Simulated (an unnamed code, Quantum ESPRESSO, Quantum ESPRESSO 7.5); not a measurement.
## Charging Pd(100), 5 layers

Aim: potential against charge for Pd(100), 5 layers facing a metal electrode, and the capacitance that follows.

Program: Quantum ESPRESSO 7.5. Level of theory: plane-wave DFT, PBE, GBRV ultrasoft pseudopotentials (geometry by the unnamed code with PAW datasets; geometry under PBE). Results are calculated unless marked as measured.

**What experiment says.**

“Anisotropic work function of elemental crystals” (2019, arxiv:1902.07811) quotes from earlier work for Pd (clean (100) face): work function (clean (100) face) 5.48 eV.

## 1. The starting structure

The cell holds 5 atoms: 5 Pd. Cell: a = 2.751 Å, b = 2.751 Å, c = 22.780 Å, α = 90.0°, β = 90.0°, γ = 90.0°. It derives from Pd. Vacuum lies along c.

## 2. Geometry from the unnamed code

A relaxation in the unnamed code fixes the structure of this slab for the runs on it.

The input, input.yaml:

```yaml
crystal:
  lattice:
    - [2.7506453788, 0.0, 0.0]
    - [0.0, 2.7506453788, 0.0]
    - [0.0, 0.0, 22.78]
  atoms:
    - { symbol: Pd, position: [0.0, 0.0, 0.3292361721] }
    - { symbol: Pd, position: [0.5, 0.5, 0.414618086] }
    - { symbol: Pd, position: [0.0, 0.0, 0.5] }
    - { symbol: Pd, position: [0.5, 0.5, 0.585381914] }
    - { symbol: Pd, position: [0.0, 0.0, 0.6707638279] }
kpoints:
  mp_grid: { grid: [10, 10, 1] }
hamiltonian:
  xc: pbe
scf:
  occupations: { method: fermi_dirac, width: 0.1 }
  convergence: { dr2_threshold: 1.0e-08 }
efield:
  axis: 3
  dipole_correction: true
  ramp_position: 0.97
  ramp_width: 0.04
relax:
  f_tol: 0.01
  constraints: [{ sites: [0, 1, 2] }]
output:
  write_potential: true
  write_density: true
  volumetric_format: npy
```

The run is started by

```sh
$ dft run input.yaml --threads 4 --pin off --max-ram 8192MiB --backend cpu --events-out ev --progress --plain --runs-dir out
```

Numbers of over 12 decimals in the logs are rounded to 6 here.

Log:

```text
Engine: dft, aarch64-unknown-linux-gnu
Pseudopotentials: kind: paw
Pseudopotential: Pd, paw, valence charge 18, recommended cutoff 420 eV (normal), Pd.paw
Functional definition: PBE
  parameter kappa = 0.804
  parameter beta = 0.066725
  exchange = pbe_x(kappa = kappa, mu = beta*pi^2/3)
  correlation = pbe_c(beta = beta)
Crystal: 5 atoms, lattice volume = 172.355 Å³
Basis set: ecut = 420 eV, 3433 PW (Γ), exchange–correlation on 40×40×320 points (8 copies of the dense FFT grid, shifted against one another)
Bands: 54, of which v1, the nominal top of the filled ones, is band 45 counted from 1 (44 counted from 0)
Symmetry: 8 space group operations
k-points: 21 of 100
Non-local potential: Pd, projectors of the file, l = 0: 2, l = 1: 2, l = 2: 2, l = 3: 1
PAW form: soft (Blöchl's): semilocal exchange-correlation on the pseudo side does not see the compensation charge
PAW one-centre angular grid: Pd, 590 points (default); XC on 64 Gauss nodes
Initial density: superposition of atomic densities (neutral atoms: chi_scale 0, normalization atom), corrected by the library's trained network
Initial wavefunctions: pseudopotential atomic-orbital guess
Functional: x = pbe(κ = 0.804, μ = 0.219515), c = pbe(β = 0.066725)
SCF iter   1: F=—  HF=-34862.999746 eV  |F-HF|=—  |Δ(HF+E_count)|=         —  Δρ=1.17e-2  dr2=1.99e0  ethr=1.77e-3  p=-0.000 e·Å  D=-4.15e-4 V/Å  ΔV_dip=0.01 eV  dr2_dipole=2.97e-4  V_vac-E_F(+/−)=4.76/4.75 eV  ⟨swp⟩=7.4  Hψ=4634  notcnv=0  defer=8
efield: sawtooth ramp at fractional position 0.9700 (set: `efield.ramp_position`, or a place that a band, a saddle search or an elastic batch's reference lends), width 0.0400; the density the first Hamiltonian is built on has a dipole p = -0.000 e·Å; the dipole correction subtracts the counter field D = -4.15e-4 V/Å, which shifts the + side's vacuum level by +0.01 eV against the − side's; the planar-averaged density in the ramp window peaks in size at 2.9e-5 e/Å³
preconditioner: auto → LDOS  [metal: Δε(μ)=0.038 eV  Ē_g=6.851 eV  σ=0.100 eV  W_gap=0.10  n_scr=44 (ndim 8)  ℏωp=20.0 eV  f_vac=0.523  D(μ)=9.41/eV (n_scr^D=82)  β→1.0]
SCF iter   2: F=—  HF=-34862.968808 eV  |F-HF|=—  |Δ(HF+E_count)|=   3.09e-2  Δρ=7.17e-3  dr2=1.86e-1  ethr=1.77e-3  p=0.000 e·Å  D=5.36e-5 V/Å  ΔV_dip=-0.00 eV  dr2_dipole=4.41e-7  V_vac-E_F(+/−)=5.14/5.14 eV  ⟨swp⟩=2.3  Hψ=1439  notcnv=0  defer=33
SCF iter   3: F=—  HF=-34862.959643 eV  |F-HF|=—  |Δ(HF+E_count)|=   9.16e-3  Δρ=2.47e-3  dr2=1.04e-1  ethr=2.07e-4  p=0.000 e·Å  D=1.56e-5 V/Å  ΔV_dip=-0.00 eV  dr2_dipole=3.73e-6  V_vac-E_F(+/−)=4.99/4.99 eV  ⟨swp⟩=2.2  Hψ=1730  notcnv=0  defer=33
SCF iter   4: F=—  HF=-34862.956683 eV  |F-HF|=—  |Δ(HF+E_count)|=   2.96e-3  Δρ=6.22e-4  dr2=1.17e-3  ethr=1.15e-4  p=0.000 e·Å  D=5.54e-5 V/Å  ΔV_dip=-0.00 eV  dr2_dipole=1.48e-5  V_vac-E_F(+/−)=5.07/5.07 eV  ⟨swp⟩=1.5  Hψ=1123  notcnv=0  defer=33
SCF iter   5: F=—  HF=-34862.957073 eV  |F-HF|=—  |Δ(HF+E_count)|=   3.91e-4  Δρ=3.19e-4  dr2=3.16e-4  ethr=1.30e-6  p=0.000 e·Å  D=2.36e-5 V/Å  ΔV_dip=-0.00 eV  dr2_dipole=2.62e-6  V_vac-E_F(+/−)=5.07/5.07 eV  ⟨swp⟩=2.0  Hψ=1691  notcnv=0  defer=33
SCF iter   6: F=—  HF=-34862.957119 eV  |F-HF|=—  |Δ(HF+E_count)|=   4.63e-5  Δρ=1.69e-4  dr2=9.36e-5  ethr=3.51e-7  p=0.000 e·Å  D=5.49e-6 V/Å  ΔV_dip=-0.00 eV  dr2_dipole=8.63e-8  V_vac-E_F(+/−)=5.07/5.07 eV  ⟨swp⟩=2.3  Hψ=1601  notcnv=0  defer=33
SCF iter   7: F=—  HF=-34862.957162 eV  |F-HF|=—  |Δ(HF+E_count)|=   4.25e-5  Δρ=8.10e-5  dr2=2.08e-5  ethr=1.04e-7  p=0.000 e·Å  D=2.63e-7 V/Å  ΔV_dip=-0.00 eV  dr2_dipole=1.23e-8  V_vac-E_F(+/−)=5.07/5.07 eV  ⟨swp⟩=1.5  Hψ=1333  notcnv=0  defer=33
SCF iter   8: F=—  HF=-34862.957162 eV  |F-HF|=—  |Δ(HF+E_count)|=   3.75e-7  Δρ=2.29e-5  dr2=2.64e-6  ethr=2.31e-8  p=0.000 e·Å  D=1.85e-6 V/Å  ΔV_dip=-0.00 eV  dr2_dipole=8.05e-9  V_vac-E_F(+/−)=5.07/5.07 eV  ⟨swp⟩=2.2  Hψ=1583  notcnv=0  defer=33
SCF iter   9: F=—  HF=-34862.957155 eV  |F-HF|=—  |Δ(HF+E_count)|=   6.38e-6  Δρ=7.64e-6  dr2=1.15e-7  ethr=2.94e-9  p=0.000 e·Å  D=1.04e-6 V/Å  ΔV_dip=-0.00 eV  dr2_dipole=7.36e-9  V_vac-E_F(+/−)=5.07/5.07 eV  ⟨swp⟩=2.0  Hψ=1628  notcnv=0  defer=29
SCF iter  10: F=-34862.957156 eV  HF=-34862.957156 eV  |F-HF|=4.04e-8  |Δ(HF+E_count)|=   4.64e-7  Δρ=2.03e-6  dr2=6.50e-9  ethr=1.11e-11  p=0.000 e·Å  D=1.60e-6 V/Å  ΔV_dip=-0.00 eV  dr2_dipole=4.32e-10  V_vac-E_F(+/−)=5.07/5.07 eV  ⟨swp⟩=8.0  Hψ=8597  notcnv=0
SCF 1 converged in 10 iterations: F = -34862.957156 eV  dr2 = 6.50e-9
  greatest PAW one-centre occupation: 0.999 electrons in one spin orbital (limit 2), on the Pd atom at site 0 (counted from 0), in its partial waves of l = 0
relax step   1: F+E_penalty+E_count = -34862.95715568 eV  Δ(F+E_penalty+E_count) = +0.000e0 eV  max|allowed force component| = 2.186e-1 eV/Å  Δτ_max = 0.0000 Å  (10 SCF iters, accepted)
Initial density: handed on by an earlier stage of this run
Initial wavefunctions: those handed on with the density
iter 1 solved again at ethr=2.76e-4 eV; its pass at ethr=3.10e-3 eV (dr2=2.48e-1 eV) is discarded
SCF iter   1: F=—  HF=-34863.005778 eV  |F-HF|=—  |Δ(HF+E_count)|=         —  Δρ=9.23e-3  dr2=3.17e-1  ethr=2.76e-4  p=-0.000 e·Å  D=-1.37e-6 V/Å  ΔV_dip=0.00 eV  dr2_dipole=6.23e-2  V_vac-E_F(+/−)=5.10/5.10 eV  ⟨swp⟩=1.6  Hψ=4223  notcnv=0  defer=35
efield: sawtooth ramp at fractional position 0.9700 (set: `efield.ramp_position`, or a place that a band, a saddle search or an elastic batch's reference lends), width 0.0400; the density the first Hamiltonian is built on has a dipole p = -0.000 e·Å; the dipole correction subtracts the counter field D = -1.37e-6 V/Å, which shifts the + side's vacuum level by +0.00 eV against the − side's; the planar-averaged density in the ramp window peaks in size at 5.1e-6 e/Å³
eigensolver tolerance schedule calibrated: the retry pair's looser diagonalisation under-reported the residual by θ = 0.22 (0.21/decade); ethr = c·dr2/N_el runs at the constant in force after the calibration composes with the one it found (an armed cap, an earlier calibration), c = 2.4e-2
preconditioner: auto → LDOS  [metal: Δε(μ)=0.017 eV  Ē_g=6.947 eV  σ=0.100 eV  W_gap=0.04  n_scr=44 (ndim 8)  ℏωp=20.0 eV  f_vac=0.517  D(μ)=9.56/eV (n_scr^D=82)  β→1.0]
SCF iter   2: F=—  HF=-34863.011322 eV  |F-HF|=—  |Δ(HF+E_count)|=   5.54e-3  Δρ=6.83e-3  dr2=2.17e-1  ethr=8.28e-5  p=0.011 e·Å  D=1.12e-2 V/Å  ΔV_dip=-0.25 eV  dr2_dipole=2.77e-2  V_vac-E_F(+/−)=4.81/5.07 eV  ⟨swp⟩=3.0  Hψ=2332  notcnv=0  defer=35
[...]
SCF iter   8: F=—  HF=-34862.970925 eV  |F-HF|=—  |Δ(HF+E_count)|=   2.64e-7  Δρ=2.82e-5  dr2=3.29e-6  ethr=2.79e-9  p=-0.001 e·Å  D=-7.81e-4 V/Å  ΔV_dip=0.02 eV  dr2_dipole=5.64e-8  V_vac-E_F(+/−)=5.09/5.07 eV  ⟨swp⟩=2.0  Hψ=1631  notcnv=0  defer=35
SCF iter   9: F=—  HF=-34862.970926 eV  |F-HF|=—  |Δ(HF+E_count)|=   1.00e-7  Δρ=8.27e-6  dr2=2.08e-7  ethr=8.59e-10  p=-0.001 e·Å  D=-7.90e-4 V/Å  ΔV_dip=0.02 eV  dr2_dipole=1.84e-8  V_vac-E_F(+/−)=5.09/5.07 eV  ⟨swp⟩=2.1  Hψ=1703  notcnv=0  defer=35
SCF iter  10: F=—  HF=-34862.970926 eV  |F-HF|=—  |Δ(HF+E_count)|=   1.37e-7  Δρ=2.64e-6  dr2=1.95e-8  ethr=5.43e-11  p=-0.001 e·Å  D=-7.86e-4 V/Å  ΔV_dip=0.02 eV  dr2_dipole=2.05e-9  V_vac-E_F(+/−)=5.09/5.07 eV  ⟨swp⟩=3.0  Hψ=1905  notcnv=0  defer=35
SCF iter  11: F=-34862.970926 eV  HF=-34862.970926 eV  |F-HF|=2.34e-9  |Δ(HF+E_count)|=   1.65e-8  Δρ=6.49e-7  dr2=2.46e-9  ethr=2.61e-12  p=-0.001 e·Å  D=-7.86e-4 V/Å  ΔV_dip=0.02 eV  dr2_dipole=2.87e-11  V_vac-E_F(+/−)=5.09/5.07 eV  ⟨swp⟩=8.7  Hψ=6925  notcnv=0
SCF 2 converged in 11 iterations: F = -34862.970926 eV  dr2 = 2.46e-9
relax step   2: F+E_penalty+E_count = -34862.97092573 eV  Δ(F+E_penalty+E_count) = -1.377e-2 eV  max|allowed force component| = 7.370e-2 eV/Å  Δτ_max = 0.1409 Å  (11 SCF iters, accepted)
SCF iter   1: F=—  HF=-34862.974949 eV  |F-HF|=—  |Δ(HF+E_count)|=         —  Δρ=2.72e-3  dr2=5.93e-2  ethr=2.10e-4  p=-0.001 e·Å  D=-7.86e-4 V/Å  ΔV_dip=0.02 eV  dr2_dipole=2.18e-2  V_vac-E_F(+/−)=5.08/5.06 eV  ⟨swp⟩=3.2  Hψ=2287  notcnv=0  defer=35
efield: sawtooth ramp at fractional position 0.9700 (set: `efield.ramp_position`, or a place that a band, a saddle search or an elastic batch's reference lends), width 0.0400; the density the first Hamiltonian is built on has a dipole p = -0.001 e·Å; the dipole correction subtracts the counter field D = -7.86e-4 V/Å, which shifts the + side's vacuum level by +0.02 eV against the − side's; the planar-averaged density in the ramp window peaks in size at 2.3e-6 e/Å³
preconditioner: auto → LDOS  [metal: Δε(μ)=0.019 eV  Ē_g=6.949 eV  σ=0.100 eV  W_gap=0.05  n_scr=44 (ndim 8)  ℏωp=20.0 eV  f_vac=0.517  D(μ)=9.59/eV (n_scr^D=82)  β→1.0]
SCF iter   2: F=—  HF=-34862.974501 eV  |F-HF|=—  |Δ(HF+E_count)|=   4.47e-4  Δρ=1.72e-3  dr2=1.35e-2  ethr=6.59e-5  p=-0.003 e·Å  D=-3.05e-3 V/Å  ΔV_dip=0.07 eV  dr2_dipole=1.76e-3  V_vac-E_F(+/−)=5.14/5.07 eV  ⟨swp⟩=2.0  Hψ=1801  notcnv=0  defer=35
SCF iter   3: F=—  HF=-34862.972407 eV  |F-HF|=—  |Δ(HF+E_count)|=   2.09e-3  Δρ=5.90e-4  dr2=1.49e-3  ethr=1.49e-5  p=0.000 e·Å  D=2.01e-5 V/Å  ΔV_dip=-0.00 eV  dr2_dipole=1.03e-4  V_vac-E_F(+/−)=5.07/5.07 eV  ⟨swp⟩=2.0  Hψ=1745  notcnv=0  defer=35
SCF iter   4: F=—  HF=-34862.972208 eV  |F-HF|=—  |Δ(HF+E_count)|=   1.98e-4  Δρ=1.65e-4  dr2=5.55e-5  ethr=1.66e-6  p=-0.000 e·Å  D=-4.14e-4 V/Å  ΔV_dip=0.01 eV  dr2_dipole=2.83e-6  V_vac-E_F(+/−)=5.08/5.07 eV  ⟨swp⟩=2.1  Hψ=1595  notcnv=0  defer=35
SCF iter   5: F=—  HF=-34862.972270 eV  |F-HF|=—  |Δ(HF+E_count)|=   6.14e-5  Δρ=3.66e-5  dr2=9.86e-6  ethr=6.17e-8  p=-0.001 e·Å  D=-5.44e-4 V/Å  ΔV_dip=0.01 eV  dr2_dipole=2.26e-6  V_vac-E_F(+/−)=5.08/5.07 eV  ⟨swp⟩=2.2  Hψ=1736  notcnv=0  defer=35
SCF iter   6: F=—  HF=-34862.972260 eV  |F-HF|=—  |Δ(HF+E_count)|=   1.01e-5  Δρ=1.91e-5  dr2=1.37e-6  ethr=1.10e-8  p=-0.001 e·Å  D=-5.68e-4 V/Å  ΔV_dip=0.01 eV  dr2_dipole=1.88e-8  V_vac-E_F(+/−)=5.08/5.07 eV  ⟨swp⟩=1.6  Hψ=1265  notcnv=0  defer=35
SCF iter   7: F=—  HF=-34862.972260 eV  |F-HF|=—  |Δ(HF+E_count)|=   8.22e-7  Δρ=8.28e-6  dr2=3.64e-7  ethr=1.52e-9  p=-0.001 e·Å  D=-5.94e-4 V/Å  ΔV_dip=0.01 eV  dr2_dipole=4.60e-10  V_vac-E_F(+/−)=5.08/5.07 eV  ⟨swp⟩=1.9  Hψ=1344  notcnv=0  defer=35
SCF iter   8: F=—  HF=-34862.972260 eV  |F-HF|=—  |Δ(HF+E_count)|=   3.24e-8  Δρ=3.66e-6  dr2=6.30e-8  ethr=4.05e-10  p=-0.001 e·Å  D=-6.07e-4 V/Å  ΔV_dip=0.01 eV  dr2_dipole=1.98e-9  V_vac-E_F(+/−)=5.08/5.07 eV  ⟨swp⟩=1.6  Hψ=1173  notcnv=0  defer=35
SCF iter   9: F=-34862.972261 eV  HF=-34862.972261 eV  |F-HF|=1.68e-8  |Δ(HF+E_count)|=   4.14e-8  Δρ=1.36e-6  dr2=5.61e-9  ethr=1.11e-11  p=-0.001 e·Å  D=-6.07e-4 V/Å  ΔV_dip=0.01 eV  dr2_dipole=4.04e-12  V_vac-E_F(+/−)=5.08/5.07 eV  ⟨swp⟩=7.9  Hψ=7660  notcnv=0
SCF 3 converged in 9 iterations: F = -34862.972261 eV  dr2 = 5.61e-9
relax step   3: F+E_penalty+E_count = -34862.97226055 eV  Δ(F+E_penalty+E_count) = -1.335e-3 eV  max|allowed force component| = 2.325e-3 eV/Å  Δτ_max = 0.0351 Å  (9 SCF iters, accepted)
NSCF: frozen V_eff on 21 k-points
the band table was solved once a step of the walk had ended and its energy, with any forces and stress, was formed, with the checks that follow a solve (5879 applications of the Hamiltonian). They found nothing against the state; the energy, forces and stress were not computed again (output.eigenvalues in the input reference)
WARN: The output density's exchange-correlation potential varies sharply where the density is thin. Do not read a vacuum level from v_tot or v_xc, or from such a field of the output density. On a cell that repeats whose density bears no net charge and no dipole along the vacuum's axis use v_es (v_loc + v_h of the components); under efield.dipole_correction with no amplitude use v_es + v_field, which holds any externa [...]
SCF converged after 9 iterations
Free energy (F): -34862.972261 eV
Harris-Foulkes:  -34862.972261 eV  (|F-HF|=1.68e-8)
Internal energy: -34862.663692 eV  (E = F + TS)
E sigma→0 (E₀):  -34862.817976 eV
Entropy (-TS):   -0.308569 eV (-61.714 meV/atom)
Fermi energy:    5.586052 eV
Dipole field:    D = -0.000604 V/Å  (p = -0.000576 e·Å, saw-weighted, corrected)
Work function:   Φ+ = 5.0847 eV   Φ− = 5.0709 eV
Levels:          The Fermi level and band energies are counted from a zero that moves with the ramp; work functions are not
--- Per-component energies (eV) ---
  E_band       = -1942.017987
  E_kinetic    = 2567.579720
  E_local      = -129564.831125  (includes V_loc(G=0)·N_el)
  E_nonlocal   = 1087.933960
  E_hartree    = 63335.568751
  E_xc         = -840.834040
  E_vxc        = -1054.497415  (∫ρ·V_xc dr)
  E_paw        = -18752.601265  (= ΣΔE_a)
  E_vpaw       = -1649.350745  (= ΣTr[D̂ρ^β])
  E_aug_tail   = 0.001118  (compensation charges beyond the density's cutoff)
  E_efield     = 0.000000  (sawtooth field / dipole correction)
  E_vefield    = 0.014256  (∫n·V_field dr)
  E_ewald      = 47304.519188
  E_smearing   = -0.308569  (= −TS)
  E_closure    = 0.000000  (closes the sum)
  Σ components = -34862.972261   (vs F -34862.972261, Δ=0.00e0)
--- Forces (eV/Å), atoms counted from 1 ---
  atom   1  Pd    -0.00000000     0.00000000    -0.21427499
  atom   2  Pd    -0.00000000     0.00000000    -0.10965427
  atom   3  Pd    -0.00000000     0.00000000     0.31940539
  atom   4  Pd    -0.00000000     0.00000000     0.00219981
  atom   5  Pd    -0.00000000     0.00000000     0.00232524
  max |Σ_I F_I| component: 1.18e-6 eV/Å
--- Band table (eV; the first three rows and the last of 21) ---
  k-point 0: bands = [... 41 lower, 5.1558, 5.2144, 5.2580, 5.2580, 5.4914, 5.5691, 5.7189, 5.7189, ... 5 higher]
  k-point 1: bands = [... 41 lower, 4.8962, 4.9741, 5.0660, 5.3549, 5.3853, 5.5120, 5.7414, 5.9013, ... 5 higher]
  k-point 2: bands = [... 41 lower, 4.5693, 4.7650, 5.1286, 5.1578, 5.3032, 5.5979, 5.6691, 6.7601, ... 5 higher]
  k-point 20: bands = [... 41 lower, 5.8847, 5.9599, 6.2225, 6.2634, 9.8231, 9.8231, 11.6593, 11.6593, ... 5 higher]
--- Relaxed structure (3 steps of the walk, 3 accepted, 0 SCFs on fresh bases) ---
  F+E_penalty+E_count = -34862.97226055 eV   max|allowed force component| = 2.325e-3 eV/Å
  atoms:
    - { symbol: Pd, position: [0.0, 0.0, 0.3292361721] }
    - { symbol: Pd, position: [0.5, 0.5, 0.414618086] }
    - { symbol: Pd, position: [0.0, 0.0, 0.5] }
    - { symbol: Pd, position: [0.5, 0.5, 0.588255] }
    - { symbol: Pd, position: [0, 0.0, 0.675405] }
```

The job ended after 14 s (4 threads of Arm Neoverse V2, shared host; peak memory 0.61 GiB).

The steps of the relaxation:

```
step  energy less that of the first step (eV)  largest force component (eV/Å)
   1                                   0.0000                          0.2186
   2                                  -0.0138                          0.0737
   3                                  -0.0151                          0.0023
```

The atoms that moved most (Å):

```
atom     dx     dy     dz  length
 Pd5  0.000  0.000  0.106   0.106
 Pd4  0.000  0.000  0.065   0.065
```

The relaxation lowers the energy by 3 meV an atom. Held were the atoms numbered 1, 2 and 3; the forces quoted are those on the free ones.

This step gave:

```
free energy                     : -34862.9723 eV
energy at zero smearing         : -34862.8180 eV
smearing term TS                : 0.3086 eV
Fermi energy                    : 5.586 eV
symmetry operations             : 8
work function of the upper face : 5.085 eV
work function of the lower face : 5.071 eV
dipole along the normal         : -5.76e-4 e·Å
```

(Part 1 of 6 ends here.)

[Logs are printed without paths, hosts, clocks, repeated set-up lines and the standing remarks that a program may print on its own settings, such as how far it seeks lower states.]

[Hosts, paths, dates, database ids (printed as entryN), source tags and the programs' standing remarks are cut or masked in the printed files.]

[Maps of the electrostatic potential energy from the unnamed code leave out the sawtooth potential of an applied field or a dipole correction, so their vacuum need not be flat; planar profiles and work functions include it.]
